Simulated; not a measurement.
**Bands by layer and vacuum level of the (100) face of CsCl-type YCu (slab Y3Cu4)**

Aim: the bands that angle-resolved photoemission would see on the (100) face of CsCl-type YCu (slab Y3Cu4), and the vacuum level.

Calculated with an electronic-structure code; DFT, PBEsol, plane-wave PAW, default files, scalar-relativistic.

**1. Set-up**

The structure is cubic, space group Pm-3m (No. 221). The conventional cell has a = 3.458 Å, b = 3.458 Å, c = 3.458 Å, α = 90.00°, β = 90.00°, γ = 90.00°. Nearest to Y lie 8 Cu at 2.99 Å. Nearest to Cu lie 8 Y at 2.99 Å. Farther neighbours are not listed.

**2. The crystal that the slab is cut from**

The crystal itself, as given and without relaxation, is the reference for what the surface changes.

Contents of input.yaml:

```yaml
crystal:
  lattice:
    - [3.45811539, 0.0, 0.0]
    - [0.0, 3.45811539, 0.0]
    - [0.0, 0.0, 3.45811539]
  atoms:
    - { symbol: "Y", position: [0.0, 0.0, 0.0] }
    - { symbol: Cu, position: [0.5, 0.5, 0.5] }
kpoints:
  mp_grid: { grid: [8, 8, 8] }
scf:
  occupations: { method: fermi_dirac, width: 0.05 }
  n_extra_bands: 4
hamiltonian:
  xc: pbesol
  pseudopotentials: { kind: paw }
output:
  forces: true
  stress: true
```

On the command line:

```
> dft run input.yaml --threads 2 --pin off --max-ram 6144MiB --backend cpu --events-out ev --progress --plain --runs-dir out
```

Numbers of over 12 decimals in the logs are rounded to 6 here.

The program printed:

```text
scf.n_extra_bands = 4 over 15 filled bands (N_el = 30.0): the run solves 19 bands
Engine: dft, aarch64-unknown-linux-gnu
Pseudopotentials: kind: paw
Pseudopotential: Y, paw, valence charge 11, recommended cutoff 420 eV (normal), Y.paw
Pseudopotential: Cu, paw, valence charge 19, recommended cutoff 420 eV (normal), Cu.paw
Functional definition: PBEsol
  exchange = pbesol_x
  correlation = pbesol_c
Crystal: 2 atoms, lattice volume = 41.354 Å³
Basis set: ecut = 420 eV, 799 PW (Γ), exchange–correlation on 48×48×48 points (8 copies of the dense FFT grid, shifted against one another)
Bands: 19, of which v1, the nominal top of the filled ones, is band 15 counted from 1 (14 counted from 0)
Symmetry: 48 space group operations
Space group: Pm-3m (ITA 221), of the structure as read, at distance tolerance 3.5e-5 Å
k-points: 35 of 512
Non-local potential: Y, projectors of the file, l = 0: 3, l = 1: 2, l = 2: 2, l = 3: 1
Non-local potential: Cu, projectors of the file, l = 0: 3, l = 1: 2, l = 2: 3, l = 3: 1
PAW form: soft (Blöchl's): semilocal exchange-correlation on the pseudo side does not see the compensation charge
PAW frozen core: Y, regenerated for the run's functional, and the local potential with it (the file was generated under x = pbe(κ = 0.804, μ = 0.219515), c = pbe(β = 0.066725))
PAW frozen core: Cu, regenerated for the run's functional, and the local potential with it (the file was generated under x = pbe(κ = 0.804, μ = 0.219515), c = pbe(β = 0.066725))
PAW one-centre angular grid: Y, 590 points (default); XC on 64 Gauss nodes
PAW one-centre angular grid: Cu, 590 points (default); XC on 64 Gauss nodes
Initial density: superposition of atomic densities (neutral atoms: chi_scale 0, normalization atom), corrected by the library's trained network
Initial wavefunctions: pseudopotential atomic-orbital guess
Functional: x = pbesol(κ = 0.804, μ = 0.123457), c = pbesol(β = 0.046)
SCF iter   1: F=—  HF=-10384.300378 eV  |F-HF|=—  |Δ(HF+E_count)|=         —  Δρ=1.44e-2  dr2=5.35e-2  ethr=1.77e-3  ⟨swp⟩=5.5  Hψ=2816  notcnv=0
preconditioner: auto → Kerker (q_TF=auto, 2.586 Å⁻¹)  [metal: Δε(μ)=0.041 eV  Ē_g=11.016 eV  σ=0.050 eV  W_gap=0.20  n_scr=18 (ndim 8)  ℏωp=25.8 eV  f_vac=0.000  D(μ)=1.77/eV (n_scr^D=18)]
SCF iter   2: F=—  HF=-10384.293261 eV  |F-HF|=—  |Δ(HF+E_count)|=   7.12e-3  Δρ=1.44e-3  dr2=7.50e-4  ethr=1.78e-4  ⟨swp⟩=2.0  Hψ=1280  notcnv=0
SCF iter   3: F=—  HF=-10384.292884 eV  |F-HF|=—  |Δ(HF+E_count)|=   3.77e-4  Δρ=1.54e-3  dr2=8.86e-4  ethr=2.50e-6  ⟨swp⟩=2.3  Hψ=1044  notcnv=0
SCF iter   4: F=—  HF=-10384.292663 eV  |F-HF|=—  |Δ(HF+E_count)|=   2.21e-4  Δρ=2.03e-4  dr2=1.98e-5  ethr=2.50e-6  ⟨swp⟩=2.1  Hψ=829  notcnv=0
SCF iter   5: F=—  HF=-10384.292652 eV  |F-HF|=—  |Δ(HF+E_count)|=   1.09e-5  Δρ=5.92e-5  dr2=1.40e-6  ethr=6.60e-8  ⟨swp⟩=2.0  Hψ=869  notcnv=0
SCF iter   6: F=-10384.292652 eV  HF=-10384.292652 eV  |F-HF|=4.08e-8  |Δ(HF+E_count)|=   3.55e-7  Δρ=1.29e-5  dr2=9.69e-8  ethr=3.33e-10  ⟨swp⟩=4.1  Hψ=2252  notcnv=0
SCF 1 converged in 6 iterations: F = -10384.292652 eV  dr2 = 9.69e-8
  greatest PAW one-centre occupation: 1.000 electrons in one spin orbital (limit 2), on the Cu atom at site 1 (counted from 0), in its partial waves of l = 0
SCF converged after 6 iterations
Free energy (F): -10384.292652 eV
Harris-Foulkes:  -10384.292652 eV  (|F-HF|=4.08e-8)
Internal energy: -10384.278634 eV  (E = F + TS)
E sigma→0 (E₀):  -10384.285643 eV
Entropy (-TS):   -0.014018 eV (-7.009 meV/atom)
Fermi energy:    12.385456 eV
--- Per-component energies (eV) ---
  E_band       = -536.182895
  E_kinetic    = 605.316245
  E_local      = -5685.339084  (includes V_loc(G=0)·N_el)
  E_nonlocal   = 440.400734
  E_hartree    = 2459.045842
  E_xc         = -260.802865
  E_vxc        = -313.620162  (∫ρ·V_xc dr)
  E_paw        = -4398.039931  (= ΣΔE_a)
  E_vpaw       = -501.048546  (= ΣTr[D̂ρ^β])
  E_aug_tail   = 0.000242  (compensation charges beyond the density's cutoff)
  E_ewald      = -3545.214791
  E_core_change = 0.354975  (= ΣΔE_core)
  E_smearing   = -0.014018  (= −TS)
  E_closure    = 0.000000  (closes the sum)
  Σ components = -10384.292652   (vs F -10384.292652, Δ=0.00e0)
--- Forces (eV/Å), atoms counted from 1 ---
  atom   1  Y     -0.00000000    -0.00000000     0.00000000
  atom   2  Cu    -0.00000000    -0.00000000    -0.00000000
  max |Σ_I F_I| component: 4.64e-29 eV/Å
--- Stress (GPa, compression-positive) ---
       -2.241815      -0.000000       0.000000
        0.000000      -2.241815      -0.000000
        0.000000       0.000000      -2.241815
  P = ⅓ Tr σ = -2.2418 GPa (-22.418 kbar)
```

Elapsed: 0.85 s, on 2 threads of Arm Neoverse V1, shared host; peak memory 0.31 GiB; 1.6 s of CPU time.

Numbers from this step:

```yaml
free_energy: -10384.2927 eV
energy_at_zero_smearing: -10384.2856 eV
smearing_term_ts: 0.01402 eV
fermi_energy: 12.39 eV
symmetry_operations: 48
pressure: -2.242 GPa
```

At -2.2 GPa the cell is away from the equilibrium volume of this level: left free, it would shrink.

**3. Relaxation**

System of this step: Y3Cu4. The cell holds 7 atoms: 4 Cu and 3 Y. Its edges and angles: a = 3.458 Å, b = 3.458 Å, c = 24.374 Å, α = 90.0°, β = 90.0°, γ = 90.0°. It derives from YCu. How the cell was made: not stoichiometric; both faces alike. Regions: L1, 1 atom (1 Cu); L2, 1 atom (1 Y); L3, 1 atom (1 Cu); mid, 1 atom (1 Y); rest, 3 atoms (2 Cu and 1 Y). Vacuum lies along c.

The cut or typed positions aren't at rest, and spectra shift with geometry, so the relaxation comes first. 3 atoms are held to stand for the bulk.

Contents of input.yaml:

```yaml
crystal:
  lattice:
    - [3.45811539, 0.0, 0.0]
    - [0.0, 3.45811539, 0.0]
    - [0.0, 0.0, 24.37434617]
  atoms:
    - { symbol: Cu, position: [0.5, 0.5, 0.712812809] }
    - { symbol: "Y", position: [1.0, 1.0, 0.641875206] }
    - { symbol: Cu, position: [0.5, 0.5, 0.570937603] }
    - { symbol: "Y", position: [1.0, 1.0, 0.5] }
    - { symbol: Cu, position: [0.5, 0.5, 0.429062397] }
    - { symbol: "Y", position: [1.0, 1.0, 0.358124794] }
    - { symbol: Cu, position: [0.5, 0.5, 0.287187191] }
kpoints:
  mp_grid: { grid: [10, 10, 1] }
scf:
  occupations: { method: fermi_dirac, width: 0.05 }
  n_extra_bands: 8
hamiltonian:
  xc: pbesol
  pseudopotentials: { kind: paw }
output:
  forces: true
  write_potential: true
  volumetric_format: []
relax:
  f_tol: 0.03
  max_steps: 45
  constraints: [{ sites: [2, 3, 4] }]
```

The program printed:

```text
[...]
Crystal: 7 atoms, lattice volume = 291.482 Å³
Basis set: ecut = 420 eV, 5669 PW (Γ), exchange–correlation on 48×48×360 points (8 copies of the dense FFT grid, shifted against one another)
Bands: 63, of which v1, the nominal top of the filled ones, is band 55 counted from 1 (54 counted from 0)
Symmetry: 16 space group operations
[...]
k-points: 21 of 100
[...]
SCF iter   1: F=—  HF=-37738.993155 eV  |F-HF|=—  |Δ(HF+E_count)|=         —  Δρ=9.62e-3  dr2=2.46e-1  ethr=1.77e-3  ⟨swp⟩=7.3  Hψ=5004  notcnv=0
[...]
SCF iter   8: F=-37738.959512 eV  HF=-37738.959512 eV  |F-HF|=2.58e-8  |Δ(HF+E_count)|=   3.79e-6  Δρ=1.33e-5  dr2=8.67e-7  ethr=2.06e-8  ⟨swp⟩=11.6  Hψ=12350  notcnv=0
SCF 1 converged in 8 iterations: F = -37738.959512 eV  dr2 = 8.67e-7
[...]
relax step   1: F+E_penalty+E_count = -37738.95951180 eV  Δ(F+E_penalty+E_count) = +0.000e0 eV  max|allowed force component| = 5.443e-1 eV/Å  Δτ_max = 0.0000 Å  (8 SCF iters, dr2 threshold 2.25e-5 eV, accepted)
[...]
iter 1 solved again at ethr=8.91e-4 eV; its pass at ethr=3.10e-3 eV (dr2=9.71e-1 eV) is discarded
SCF iter   1: F=—  HF=-37739.281226 eV  |F-HF|=—  |Δ(HF+E_count)|=         —  Δρ=2.18e-2  dr2=1.05e0  ethr=8.91e-4  ⟨swp⟩=1.1  Hψ=4652  notcnv=0  defer=3
eigensolver tolerance schedule calibrated: the retry pair's looser diagonalisation under-reported the residual by θ = 0.07 (0.14/decade); ethr = c·dr2/N_el runs at the constant in force after the calibration composes with the one it found (an armed cap, an earlier calibration), c = 5.4e-2
[...]
SCF iter   2: F=—  HF=-37739.818428 eV  |F-HF|=—  |Δ(HF+E_count)|=   5.37e-1  Δρ=4.35e-2  dr2=3.25e0  ethr=5.21e-4  ⟨swp⟩=3.2  Hψ=3336  notcnv=0  defer=4  recentre
[...]
SCF iter   9: F=-37739.098607 eV  HF=-37739.098610 eV  |F-HF|=2.41e-6  |Δ(HF+E_count)|=   1.03e-6  Δρ=1.84e-5  dr2=2.90e-6  ethr=9.20e-9  ⟨swp⟩=11.2  Hψ=12160  notcnv=0
SCF 2 converged in 9 iterations: F = -37739.098607 eV  dr2 = 2.90e-6
relax step   2: F+E_penalty+E_count = -37739.09860740 eV  Δ(F+E_penalty+E_count) = -1.391e-1 eV  max|allowed force component| = 1.088e-1 eV/Å  Δτ_max = 0.1748 Å  (9 SCF iters, dr2 threshold 1.85e-5 eV, accepted)
[...]
SCF iter  10: F=-37739.107067 eV  HF=-37739.107067 eV  |F-HF|=1.05e-7  |Δ(HF+E_count)|=   3.27e-7  Δρ=3.72e-6  dr2=3.49e-8  ethr=9.17e-11  ⟨swp⟩=10.1  Hψ=9838  notcnv=0
SCF 3 converged in 10 iterations: F = -37739.107067 eV  dr2 = 3.49e-8
relax step   3: F+E_penalty+E_count = -37739.10706709 eV  Δ(F+E_penalty+E_count) = -8.460e-3 eV  max|allowed force component| = 7.828e-2 eV/Å  Δτ_max = 0.1500 Å  (10 SCF iters, accepted)
SCF iter   1: F=—  HF=-37739.121349 eV  |F-HF|=—  |Δ(HF+E_count)|=         —  Δρ=3.44e-3  dr2=4.92e-2  ethr=9.00e-4  ⟨swp⟩=3.2  Hψ=2522  notcnv=0  defer=5
[...]
SCF iter   9: F=-37739.111262 eV  HF=-37739.111262 eV  |F-HF|=4.29e-8  |Δ(HF+E_count)|=   1.59e-7  Δρ=2.55e-6  dr2=1.83e-8  ethr=9.17e-11  ⟨swp⟩=8.9  Hψ=10328  notcnv=0
SCF 4 converged in 9 iterations: F = -37739.111262 eV  dr2 = 1.83e-8
relax step   4: F+E_penalty+E_count = -37739.11126246 eV  Δ(F+E_penalty+E_count) = -4.195e-3 eV  max|allowed force component| = 6.059e-3 eV/Å  Δτ_max = 0.0451 Å  (9 SCF iters, accepted)
NSCF: frozen V_eff on 21 k-points
the band table was solved once a step of the walk had ended and its energy, with any forces and stress, was formed, with the checks that follow a solve (5745 applications of the Hamiltonian). They found nothing against the state; the energy, forces and stress were not computed again (output.eigenvalues in the input reference)
WARN: The output density's exchange-correlation potential varies sharply where the density is thin. Do not read a vacuum level from v_tot or v_xc, or from such a field of the output density. On a cell that repeats whose density bears no net charge and no dipole along the vacuum's axis use v_es (v_loc + v_h of the components); under efield.dipole_correction with no amplitude use v_es + v_field, which holds any externa [...]
SCF converged after 9 iterations
Free energy (F): -37739.111262 eV
[...]
Internal energy: -37739.049627 eV  (E = F + TS)
E sigma→0 (E₀):  -37739.080445 eV
Entropy (-TS):   -0.061635 eV (-8.805 meV/atom)
Fermi energy:    3.660587 eV
[...]
--- Forces (eV/Å), atoms counted from 1 ---
  atom   1  Cu     0.00000000     0.00000000     0.00605931
  atom   2  Y     -0.00000000     0.00000000     0.00116959
  atom   3  Cu    -0.00000000    -0.00000000    -0.16968265
  atom   4  Y     -0.00000000    -0.00000000     0.00000000
  atom   5  Cu    -0.00000000    -0.00000000     0.16968265
  atom   6  Y     -0.00000000     0.00000000    -0.00116959
  atom   7  Cu    -0.00000000     0.00000000    -0.00605931
  max |Σ_I F_I| component: 2.69e-17 eV/Å
--- Band table (eV; the first three rows and the last of 21) ---
  k-point 0: bands = [... 51 lower, 1.6375, 2.4435, 3.4133, 3.9983, 4.0295, 4.1496, 4.1605, 5.6342, ... 4 higher]
  k-point 1: bands = [... 51 lower, 1.6373, 2.5539, 3.5024, 4.0240, 4.1172, 4.2058, 4.2147, 5.4706, ... 4 higher]
  k-point 2: bands = [... 51 lower, 1.6381, 2.8677, 3.7634, 4.0351, 4.0908, 4.2437, 4.4585, 5.1403, ... 4 higher]
  k-point 20: bands = [... 51 lower, 2.2133, 2.2133, 3.0165, 3.0165, 4.2920, 4.2920, 4.7236, 4.7236, ... 4 higher]
--- Relaxed structure (4 steps of the walk, 4 accepted, 0 SCFs on fresh bases) ---
  F+E_penalty+E_count = -37739.11126246 eV   max|allowed force component| = 6.059e-3 eV/Å
  atoms:
    - { symbol: Cu, position: [0.5, 0.5, 0.701338] }
    - { symbol: Y, position: [1.0, 1.0, 0.641423] }
    - { symbol: Cu, position: [0.5, 0.5, 0.570938] }
    - { symbol: Y, position: [1.0, 1.0, 0.500000] }
    - { symbol: Cu, position: [0.5, 0.5, 0.429062] }
    - { symbol: Y, position: [1.0, 1.0, 0.358577] }
    - { symbol: Cu, position: [0.5, 0.5, 0.298662] }
```

Elapsed: 43 s, on 2 threads; peak memory 0.72 GiB; 86 s of CPU time.

Step by step:

```csv
step,energy less that of the first step (eV),largest force component (eV/Å)
1,0.0000,0.5443
2,-0.1391,0.1088
3,-0.1476,0.0783
4,-0.1517,0.0061
```

Forces are held to the 16 operations that the run works with; a distortion that breaks them can't arise in this run.

The atoms that moved most (Å):

```csv
atom,dx,dy,dz,length
Cu7,0.000,0.000,0.280,0.280
Cu1,0.000,0.000,-0.280,0.280
Y6,0.000,0.000,0.011,0.011
Y2,0.000,0.000,-0.011,0.011
```

The relaxed structure:

```cif
data_structure
_symmetry_space_group_name_H-M 'P 1'
_symmetry_Int_Tables_number 1
_cell_length_a 3.4581
_cell_length_b 3.4581
_cell_length_c 24.3743
_cell_angle_alpha 90.000
_cell_angle_beta 90.000
_cell_angle_gamma 90.000
_cell_volume 291.48
loop_
_atom_site_label
_atom_site_type_symbol
_atom_site_fract_x
_atom_site_fract_y
_atom_site_fract_z
_atom_site_occupancy
Cu1 Cu 0.50000 0.50000 0.70134 1
Y2 Y 0.00000 0.00000 0.64142 1
Cu3 Cu 0.50000 0.50000 0.57094 1
Y4 Y 0.00000 0.00000 0.50000 1
Cu5 Cu 0.50000 0.50000 0.42906 1
Y6 Y 0.00000 0.00000 0.35858 1
Cu7 Cu 0.50000 0.50000 0.29866 1
```

Numbers from this step:

```yaml
free_energy: -37739.1113 eV
energy_at_zero_smearing: -37739.0804 eV
smearing_term_ts: 0.06164 eV
fermi_energy: 3.661 eV
symmetry_operations: 16
work_function_upper_face: 4.375 eV
work_function_lower_face: 4.375 eV
```

The relaxation ends 22 meV an atom lower, with a largest force component of 0.0061 eV/Å on the free atoms.

**4. Bands by layer**

This is the main run. States are solved along the surface zone's path and weighed by where they lie along the normal, since photoemission sees the top layers.

Contents of input.yaml:

```yaml
crystal:
  lattice:
    - [3.45811539, 0.0, 0.0]
    - [0.0, 3.45811539, 0.0]
    - [0.0, 0.0, 24.37434617]
  atoms:
    - { symbol: Cu, position: [0.5, 0.5, 0.7013375797] }
    - { symbol: "Y", position: [1.0, 1.0, 0.6414232578] }
    - { symbol: Cu, position: [0.5, 0.5, 0.570937603] }
    - { symbol: "Y", position: [1.0, 1.0, 0.5] }
    - { symbol: Cu, position: [0.5, 0.5, 0.429062397] }
    - { symbol: "Y", position: [1.0, 1.0, 0.3585767422] }
    - { symbol: Cu, position: [0.5, 0.5, 0.2986624203] }
kpoints:
  mp_grid: { grid: [12, 12, 1] }
scf:
  occupations: { method: fermi_dirac, width: 0.05 }
  n_extra_bands: 10
hamiltonian:
  xc: pbesol
  pseudopotentials: { kind: paw }
output:
  forces: true
  write_potential: true
  volumetric_format: []
  efg: { contact_densities: true }
  dos:
    projected: true
    de: 0.05
    e_range: [-30, 12]
    method: { smearing: { sigma: 0.15, scheme: gaussian } }
  eigenstates:
    kpoints:
      - [0.5, 0.5, 0.0]
      - [0.475, 0.475, 0.0]
      - [0.45, 0.45, 0.0]
      - [0.425, 0.425, 0.0]
      - [0.4, 0.4, 0.0]
      - [0.375, 0.375, 0.0]
      # [... 40 more points ...]
      - [0.5, 0.42857143, 0.0]
      - [0.5, 0.46428571, 0.0]
    e_range: [-8.0, 4.0]
    unfold:
      supercell_matrix: [[1, 0, 0], [0, 1, 0], [0, 0, 1]]
      layers:
        axis: 3
        edges: [0.134555, 0.39382, 0.404842, 0.595158, 0.60618, 0.865444]
```

The program printed:

```text
[...]
Y: output.efg is read without spin–orbit coupling, which moves field gradients at and beside such atoms by some per cent and up to a factor of two; PAW files take it under magnetization.noncollinear and magnetization.spin_orbit
[...]
Crystal: 7 atoms, lattice volume = 291.482 Å³
Basis set: ecut = 420 eV, 5669 PW (Γ), exchange–correlation on 48×48×360 points (8 copies of the dense FFT grid, shifted against one another)
Bands: 65, of which v1, the nominal top of the filled ones, is band 55 counted from 1 (54 counted from 0)
Symmetry: 16 space group operations
[...]
k-points: 28 of 144
[...]
SCF iter   1: F=—  HF=-37739.169520 eV  |F-HF|=—  |Δ(HF+E_count)|=         —  Δρ=1.02e-2  dr2=4.26e-1  ethr=1.77e-3  ⟨swp⟩=7.6  Hψ=6886  notcnv=0  defer=1
[...]
SCF iter  10: F=-37739.125358 eV  HF=-37739.125358 eV  |F-HF|=5.57e-8  |Δ(HF+E_count)|=   2.19e-7  Δρ=5.95e-6  dr2=8.37e-8  ethr=9.17e-11  ⟨swp⟩=14.6  Hψ=14134  notcnv=0
SCF 1 converged in 10 iterations: F = -37739.125358 eV  dr2 = 8.37e-8
[...]
SCF converged after 10 iterations
Free energy (F): -37739.125358 eV
[...]
Internal energy: -37739.074169 eV  (E = F + TS)
E sigma→0 (E₀):  -37739.099764 eV
Entropy (-TS):   -0.051188 eV (-7.313 meV/atom)
Fermi energy:    3.658830 eV
[...]
--- Forces (eV/Å), atoms counted from 1 ---
  atom   1  Cu     0.00000000     0.00000000     0.00726491
  atom   2  Y      0.00000000     0.00000000     0.00315301
  atom   3  Cu    -0.00000000     0.00000000    -0.15100495
  atom   4  Y     -0.00000000    -0.00000000     0.00000000
  atom   5  Cu    -0.00000000     0.00000000     0.15100495
  atom   6  Y      0.00000000     0.00000000    -0.00315301
  atom   7  Cu     0.00000000     0.00000000    -0.00726491
  max |Σ_I F_I| component: 7.81e-18 eV/Å
--- PAW observables at the nuclei: V_zz in 10²¹ V/m², potentials from the cell's mean, atoms counted from 1 ---
  atom   1  Cu V_zz =    -1.660028   η = 0.0000   by run symmetry: allowed
            electrostatic potential = -3749.016031 V   contact ρ = 147274.009593 e/Å³
  atom   2  Y  V_zz =    +1.043210   η = 0.0000   by run symmetry: allowed
            electrostatic potential = -5707.972993 V   contact ρ = 443163.701990 e/Å³
  atom   3  Cu V_zz =    -0.477463   η = 0.0000   by run symmetry: allowed
            electrostatic potential = -3748.789567 V   contact ρ = 147270.436879 e/Å³
  atom   4  Y  V_zz =    +0.117440   η = 0.0000   by run symmetry: allowed
            electrostatic potential = -5707.858164 V   contact ρ = 443165.476757 e/Å³
  atom   5  Cu V_zz =    -0.477463   η = 0.0000   by run symmetry: allowed
            electrostatic potential = -3748.789567 V   contact ρ = 147270.436879 e/Å³
  atom   6  Y  V_zz =    +1.043210   η = 0.0000   by run symmetry: allowed
            electrostatic potential = -5707.972993 V   contact ρ = 443163.701990 e/Å³
  atom   7  Cu V_zz =    -1.660028   η = 0.0000   by run symmetry: allowed
            electrostatic potential = -3749.016031 V   contact ρ = 147274.009593 e/Å³
--- Band table (eV; the first three rows and the last of 28) ---
  k-point 0: bands = [... 51 lower, 1.6386, 2.4474, 3.4160, 3.9914, 4.0068, 4.1626, 4.1703, 5.6292, ... 6 higher]
  k-point 1: bands = [... 51 lower, 1.6384, 2.5239, 3.4780, 4.0095, 4.0731, 4.2032, 4.2071, 5.5126, ... 6 higher]
  k-point 2: bands = [... 51 lower, 1.6372, 2.7458, 3.6636, 4.0492, 4.1061, 4.2662, 4.3730, 5.2486, ... 6 higher]
  k-point 27: bands = [... 51 lower, 2.2108, 2.2108, 3.0201, 3.0201, 4.2988, 4.2988, 4.7292, 4.7292, ... 6 higher]
```

It took 42 s on 2 threads; peak memory 0.96 GiB.

This step gave:

```yaml
free_energy: -37739.1254 eV
energy_at_zero_smearing: -37739.0998 eV
smearing_term_ts: 0.05119 eV
fermi_energy: 3.659 eV
zero_of_energy: Fermi level
share_of_occupied_states_in_no_projected_shell: 0.0085 of the occupied states in the window
dos_at_the_fermi_level: 6.229 states/eV/cell
```

(Continued in part 2 of 2.)

[Logs are printed without paths, hosts, clocks, repeated set-up lines and the standing remarks that a program may print on its own settings, such as how far it seeks lower states.]

[Hosts, paths, dates, database ids (printed as entryN), source tags and the programs' standing remarks are cut or masked in the printed files.]

[Maps of the electrostatic potential energy from the program leave out the sawtooth potential of an applied field or a dipole correction, so their vacuum need not be flat; work functions include it.]
